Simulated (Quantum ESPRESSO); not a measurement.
# KI (Fm-3m): phonons against volume

Wanted: mode Grüneisen parameters of KI and a free-energy fit over volumes.

What experiment has found for this phase:
- volume expansion coefficient 113.7 1e-6/K near room temperature (given in “Descriptors for thermal expansion in solids”, 2017, arXiv:1701.03966)

Main program and level: Quantum ESPRESSO 7.5; DFT PBE, scalar-relativistic, plane waves, GBRV ultrasoft pseudopotentials.

### Step 1. Starting point

The structure is cubic, space group Fm-3m (No. 225). Conventional cell: a = 7.066 Å, b = 7.066 Å, c = 7.066 Å, α = 90.00°, β = 90.00°, γ = 90.00°. Nearest to K lie 6 I at 3.53 Å. I has 6 K at 3.53 Å nearest. Farther neighbours and most contacts between anions are not listed.

### Step 2. A first coarse run

A cheap single point shows whether the cell is a metal or an insulator and how far it is from rest; that sets the k-mesh and the occupations of what follows.

File probe.in:

```
&control
   calculation = 'scf'
   prefix = 'x'
   outdir = './tmp'
   pseudo_dir = './pseudo'
   tprnfor = .true.
   tstress = .true.
   verbosity = 'high'
/
&system
   ibrav = 0
   nat = 2
   ntyp = 2
   ecutwfc = 40.0
   ecutrho = 240.0
   occupations = 'smearing'
   smearing = 'gaussian'
   degauss = 0.01
/
&electrons
   conv_thr = 1.0d-07
   mixing_beta = 0.7
   electron_maxstep = 100
/
ATOMIC_SPECIES
 K      39.0983  K.upf
 I     126.9045  I.upf
CELL_PARAMETERS angstrom
     0.000000000    3.532775000    3.532775000
     3.532775000    0.000000000    3.532775000
     3.532775000    3.532775000    0.000000000
ATOMIC_POSITIONS crystal
 K      0.000000000   0.000000000   0.000000000
 I      0.500000000   0.500000000   0.500000000
K_POINTS automatic
 4 4 4 0 0 0
```

Started as:

```sh
> OMP_NUM_THREADS=1 mpirun -n 8 pw.x -nk 8 -in probe.in > probe.out
```

The program printed:

```text
Program PWSCF v.7.5

     This program is part of the open-source Quantum ESPRESSO suite
     for quantum simulation of materials; please cite
         "P. Giannozzi et al., J. Phys.:Condens. Matter 21 395502 (2009);
         "P. Giannozzi et al., J. Phys.:Condens. Matter 29 465901 (2017);
         "P. Giannozzi et al., J. Chem. Phys. 152 154105 (2020);
     in publications or presentations arising from this work. More details at

     Message from routine setup:
     using ibrav=0 with symmetry is DISCOURAGED, use correct ibrav instead

     G-vector sticks info
     --------------------
     sticks:   dense  smooth     PW     G-vecs:    dense   smooth      PW
     Sum        1483     967    295                37461    20179    3215

     Using Slab Decomposition

     bravais-lattice index     =            0
     lattice parameter (alat)  =       9.4413  a.u.
     unit-cell volume          =     595.0789 (a.u.)^3
     number of atoms/cell      =            2
     number of atomic types    =            2
     number of electrons       =        16.00
     number of Kohn-Sham states=           12
     kinetic-energy cutoff     =      40.0000  Ry
     charge density cutoff     =     240.0000  Ry
     scf convergence threshold =      1.0E-07
     mixing beta               =       0.7000
     number of iterations used =            8  plain     mixing
     Exchange-correlation= SLA  PW   PBE  PBE
                           (   1   4   3   4   0   0   0)

     celldm(1)=   9.441258  celldm(2)=   0.000000  celldm(3)=   0.000000
     celldm(4)=   0.000000  celldm(5)=   0.000000  celldm(6)=   0.000000

     crystal axes: (cart. coord. in units of alat)
               a(1) = (   0.000000   0.707107   0.707107 )
               a(2) = (   0.707107   0.000000   0.707107 )
               a(3) = (   0.707107   0.707107   0.000000 )

     reciprocal axes: (cart. coord. in units 2 pi/alat)
               b(1) = ( -0.707107  0.707107  0.707107 )
               b(2) = (  0.707107 -0.707107  0.707107 )
               b(3) = (  0.707107  0.707107 -0.707107 )

     PseudoPot. # 1 for K  read from file:
     ./pseudo/K.upf
     Pseudo is Ultrasoft + core correction, Zval =  9.0
     Using radial grid of  841 points,  6 beta functions with:
                l(1) =   0
                l(2) =   0
                l(3) =   1
                l(4) =   1
                l(5) =   2
                l(6) =   2
     Q(r) pseudized with  6 coefficients,  rinner =    1.500   1.500   1.500
                                                       1.500   1.500

     PseudoPot. # 2 for I  read from file:
     ./pseudo/I.upf
     Pseudo is Ultrasoft + core correction, Zval =  7.0
     Using radial grid of  893 points,  6 beta functions with:
                l(1) =   0
                l(2) =   0
                l(3) =   1
                l(4) =   1
                l(5) =   2
                l(6) =   2
     Q(r) pseudized with  8 coefficients,  rinner =    1.500   1.500   1.500
                                                       1.500   1.500

     atomic species   valence    mass     pseudopotential
     K                 9.00    39.09830     K ( 1.00)
     I                 7.00   126.90450     I ( 1.00)

     48 Sym. Ops., with inversion, found

                                    s                        frac. trans.

      isym =  1     identity

 cryst.   s( 1) = (     1          0          0      )
                  (     0          1          0      )
                  (     0          0          1      )

 cart.    s( 1) = (  1.0000000 -0.0000000  0.0000000 )
                  ( -0.0000000  1.0000000  0.0000000 )
                  ( -0.0000000  0.0000000  1.0000000 )

      isym =  2     180 deg rotation - cart. axis [0,0,1]

 cryst.   s( 2) = (     0          1         -1      )
                  (     1          0         -1      )
                  (     0          0         -1      )

 cart.    s( 2) = ( -1.0000000  0.0000000  0.0000000 )
                  (  0.0000000 -1.0000000  0.0000000 )
                  (  0.0000000 -0.0000000  1.0000000 )

      isym =  3     180 deg rotation - cart. axis [0,1,0]

 cryst.   s( 3) = (     0         -1          1      )
                  (     0         -1          0      )
                  (     1         -1          0      )

 cart.    s( 3) = ( -1.0000000 -0.0000000 -0.0000000 )
                  (  0.0000000  1.0000000 -0.0000000 )
                  (  0.0000000  0.0000000 -1.0000000 )

      isym =  4     180 deg rotation - cart. axis [1,0,0]

 cryst.   s( 4) = (    -1          0          0      )
                  (    -1          0          1      )
                  (    -1          1          0      )

 cart.    s( 4) = (  1.0000000  0.0000000 -0.0000000 )
                  ( -0.0000000 -1.0000000 -0.0000000 )
                  ( -0.0000000 -0.0000000 -1.0000000 )

      isym =  5     180 deg rotation - cart. axis [1,1,0]

 cryst.   s( 5) = (    -1          0          1      )
[...]
cart.    s( 5) = ( -0.0000000  1.0000000 -0.0000000 )
[...]
isym =  6     180 deg rotation - cart. axis [1,-1,0]

 cryst.   s( 6) = (     0         -1          0      )
[...]
cart.    s( 6) = (  0.0000000 -1.0000000 -0.0000000 )
[...]
isym =  7      90 deg rotation - cart. axis [0,0,-1]

 cryst.   s( 7) = (     0          1          0      )
[...]
cart.    s( 7) = (  0.0000000  1.0000000  0.0000000 )
[...]
isym =  8      90 deg rotation - cart. axis [0,0,1]

 cryst.   s( 8) = (     1          0         -1      )
[...]
cart.    s( 8) = ( -0.0000000 -1.0000000  0.0000000 )
[...]
isym =  9     180 deg rotation - cart. axis [1,0,1]

 cryst.   s( 9) = (    -1          1          0      )
[...]
cart.    s( 9) = (  0.0000000  0.0000000  1.0000000 )
[...]
isym = 10     180 deg rotation - cart. axis [-1,0,1]

 cryst.   s(10) = (     0          0         -1      )
[...]
cart.    s(10) = ( -0.0000000  0.0000000 -1.0000000 )
[...]
isym = 11      90 deg rotation - cart. axis [0,1,0]

 cryst.   s(11) = (     0          0          1      )
[...]
cart.    s(11) = ( -0.0000000 -0.0000000  1.0000000 )
[...]
isym = 12      90 deg rotation - cart. axis [0,-1,0]

 cryst.   s(12) = (     1         -1          0      )
[...]
---- Real-time Memory Report at c_bands before calling an iterative solver
            81 MiB given to the printing process from OS
            49 MiB allocation reported by mallinfo(arena+hblkhd)
------------------
     ethr =  4.58E-08,  avg # of iterations =  2.2

     total energy              =    -122.85942739 Ry
     estimated scf accuracy    <       0.00000016 Ry

     iteration #  8     ecut=    40.00 Ry     beta= 0.70
     Davidson diagonalization with overlap

---- Real-time Memory Report at c_bands before calling an iterative solver
            82 MiB given to the printing process from OS
            50 MiB allocation reported by mallinfo(arena+hblkhd)
------------------
     ethr =  1.02E-09,  avg # of iterations =  9.6

     End of self-consistent calculation

          k = 0.0000 0.0000 0.0000 (  2637 PWs)   bands (ev):

   -27.1514 -10.6326 -10.6326 -10.6326  -9.1444   1.3584   1.3584   1.3584
     5.3210   7.8640   7.8640   7.8640

     occupation numbers
     1.0000   1.0000   1.0000   1.0000   1.0000   1.0000   1.0000   1.0000
     0.0000   0.0000   0.0000   0.0000

          k = 0.1768 0.1768-0.1768 (  2548 PWs)   bands (ev):

   -27.1503 -10.7093 -10.6325 -10.6325  -9.0020   0.5992   1.1821   1.1821
     6.4164   7.9373   8.4737   8.4739

     occupation numbers
     1.0000   1.0000   1.0000   1.0000   1.0000   1.0000   1.0000   1.0000
     0.0000   0.0000   0.0000   0.0000

          k =-0.3536-0.3536 0.3536 (  2512 PWs)   bands (ev):

   -27.1493 -10.7768 -10.6331 -10.6331  -8.8672   0.0394   1.0222   1.0222
     6.8821   9.0740   9.5137   9.5137

     occupation numbers
     1.0000   1.0000   1.0000   1.0000   1.0000   1.0000   1.0000   1.0000
     0.0000   0.0000   0.0000   0.0000

          k = 0.3536 0.0000 0.0000 (  2557 PWs)   bands (ev):

   -27.1500 -10.6882 -10.6407 -10.6407  -9.0124   0.5762   1.1533   1.1533
     6.6510   6.8885   8.9730   9.2557

     occupation numbers
     1.0000   1.0000   1.0000   1.0000   1.0000   1.0000   1.0000   1.0000
     0.0000   0.0000   0.0000   0.0000

          k =-0.1768-0.5303 0.5303 (  2530 PWs)   bands (ev):

   -27.1490 -10.7202 -10.6499 -10.6415  -8.9322   0.3286   0.8167   1.0066
     7.0259   8.0715   8.6928   9.6238

     occupation numbers
     1.0000   1.0000   1.0000   1.0000   1.0000   1.0000   1.0000   1.0000
     0.0000   0.0000   0.0000   0.0000

          k = 0.0000-0.3536 0.3536 (  2548 PWs)   bands (ev):

   -27.1493 -10.7325 -10.6517 -10.6338  -8.9213   0.3331   0.8588   1.0321
     7.5196   7.8911   8.5676   9.0843

     occupation numbers
     1.0000   1.0000   1.0000   1.0000   1.0000   1.0000   1.0000   1.0000
     0.0000   0.0000   0.0000   0.0000

          k =-0.7071 0.0000 0.0000 (  2498 PWs)   bands (ev):

   -27.1486 -10.6758 -10.6488 -10.6488  -9.0014   0.3623   0.9923   0.9923
     6.2982   7.1256   9.4684  10.0722

     occupation numbers
     1.0000   1.0000   1.0000   1.0000   1.0000   1.0000   1.0000   1.0000
     0.0000   0.0000   0.0000   0.0000

          k =-0.7071 0.3536 0.0000 (  2520 PWs)   bands (ev):

   -27.1486 -10.6811 -10.6625 -10.6625  -8.9430   0.6319   0.6319   0.7593
     7.8294   7.8294   7.9984   9.5516

     occupation numbers
     1.0000   1.0000   1.0000   1.0000   1.0000   1.0000   1.0000   1.0000
     0.0000   0.0000   0.0000   0.0000

     the Fermi energy is     3.9431 ev

!    total energy              =    -122.85942822 Ry
     estimated scf accuracy    <          1.8E-09 Ry
     smearing contrib. (-TS)   =      -0.00000000 Ry
     internal energy E=F+TS    =    -122.85942822 Ry

     The total energy is F=E-TS. E is the sum of the following terms:
     one-electron contribution =     -29.69455258 Ry
     hartree contribution      =      19.28980938 Ry
     xc contribution           =     -57.53100941 Ry
     ewald contribution        =     -54.92367561 Ry

     convergence has been achieved in   8 iterations

     Forces acting on atoms (cartesian axes, Ry/au):

     atom    1 type  1   force =     0.00000000   -0.00000000    0.00000000
     atom    2 type  2   force =    -0.00000000    0.00000000    0.00000000
     The non-local contrib.  to forces
     atom    1 type  1   force =    -0.00000000   -0.00000000    0.00000000
     atom    2 type  2   force =     0.00000000    0.00000000   -0.00000000
     The ionic contribution  to forces
     atom    1 type  1   force =     0.00000000    0.00000000    0.00000000
     atom    2 type  2   force =     0.00000000   -0.00000000    0.00000000
     The local contribution  to forces
     atom    1 type  1   force =    -0.00000000   -0.00000000   -0.00000000
     atom    2 type  2   force =    -0.00000000   -0.00000000   -0.00000000
     The core correction contribution to forces
     atom    1 type  1   force =     0.00000000   -0.00000000   -0.00000000
     atom    2 type  2   force =    -0.00000000    0.00000000   -0.00000000
     The Hubbard contrib.    to forces
     atom    1 type  1   force =     0.00000000    0.00000000    0.00000000
     atom    2 type  2   force =     0.00000000    0.00000000    0.00000000
     The SCF correction term to forces
     atom    1 type  1   force =    -0.00000000   -0.00000000   -0.00000000
     atom    2 type  2   force =     0.00000000   -0.00000000    0.00000000

     Total force =     0.000000     Total SCF correction =     0.000000

     Computing stress (Cartesian axis) and pressure

          total   stress  (Ry/bohr**3)                   (kbar)     P=        1.23
   0.00000838  -0.00000000  -0.00000000            1.23       -0.00       -0.00
  -0.00000000   0.00000838  -0.00000000           -0.00        1.23       -0.00
  -0.00000000  -0.00000000   0.00000838           -0.00       -0.00        1.23

     kinetic stress (kbar)   4111.71     -0.00      0.00
                               -0.00   4111.71     -0.00
                                0.00     -0.00   4111.71

     local   stress (kbar)  -3521.40     -0.00      0.00
                               -0.00  -3521.40      0.00
                                0.00      0.00  -3521.40

     nonloc. stress (kbar)   3694.77     -0.00     -0.00
                                0.00   3694.77     -0.00
                               -0.00     -0.00   3694.77

     hartree stress (kbar)   1589.50      0.00     -0.00
                                0.00   1589.50     -0.00
                               -0.00     -0.00   1589.50

     exc-cor stress (kbar)   9471.74      0.00     -0.00
                                0.00   9471.74     -0.00
                               -0.00     -0.00   9471.74

     corecor stress (kbar) -10819.33     -0.00      0.00
                               -0.00 -10819.33     -0.00
                                0.00     -0.00 -10819.33

     ewald   stress (kbar)  -4525.76      0.00     -0.00
                                0.00  -4525.76      0.00
                               -0.00      0.00  -4525.76

     hubbard stress (kbar)      0.00      0.00      0.00
                                0.00      0.00      0.00
                                0.00      0.00      0.00

     DFT-D   stress (kbar)      0.00      0.00      0.00
[...]
XDM     stress (kbar)      0.00      0.00      0.00
[...]
dft-nl  stress (kbar)      0.00      0.00      0.00
                                0.00      0.00      0.00
                                0.00      0.00      0.00

     TS-vdW  stress (kbar)      0.00      0.00      0.00
                                0.00      0.00      0.00
                                0.00      0.00      0.00

     MDB     stress (kbar)      0.00      0.00      0.00
                                0.00      0.00      0.00
                                0.00      0.00      0.00

     3D-RISM stress (kbar)      0.00      0.00      0.00
                                0.00      0.00      0.00
                                0.00      0.00      0.00

     Writing all to output data dir ./tmp/x.save/ :
     XML data file, charge density, pseudopotentials, collected wavefunctions

   JOB DONE.
```

Wall time 4.4 s (8 MPI ranks of Intel Xeon Platinum 8488C (Sapphire Rapids), shared host); 33 s of CPU time.

A gap read on the k-mesh alone can miss the band edges.

Numbers from this step:

| Item | Value |
| --- | --- |
| volume per atom | 44.09 Å³ |
| pressure | 0.123 GPa |
| gap on the k-mesh | 3.963 eV |

The start is under 0.12 GPa at this level and looks like an insulator or semiconductor on this mesh.

(Part 1 of 8 ends here.)

[Logs are printed without paths, hosts, clocks, repeated set-up lines and the standing remarks that a program may print on its own settings, such as how far it seeks lower states.]

[Hosts, paths, dates, database ids (printed as entryN), source tags and the programs' standing remarks are cut or masked in the printed files.]

[A step with changed settings may run another functional than the one named; its input shows which.]

[Of the runs on displaced cells, only some may be shown.]
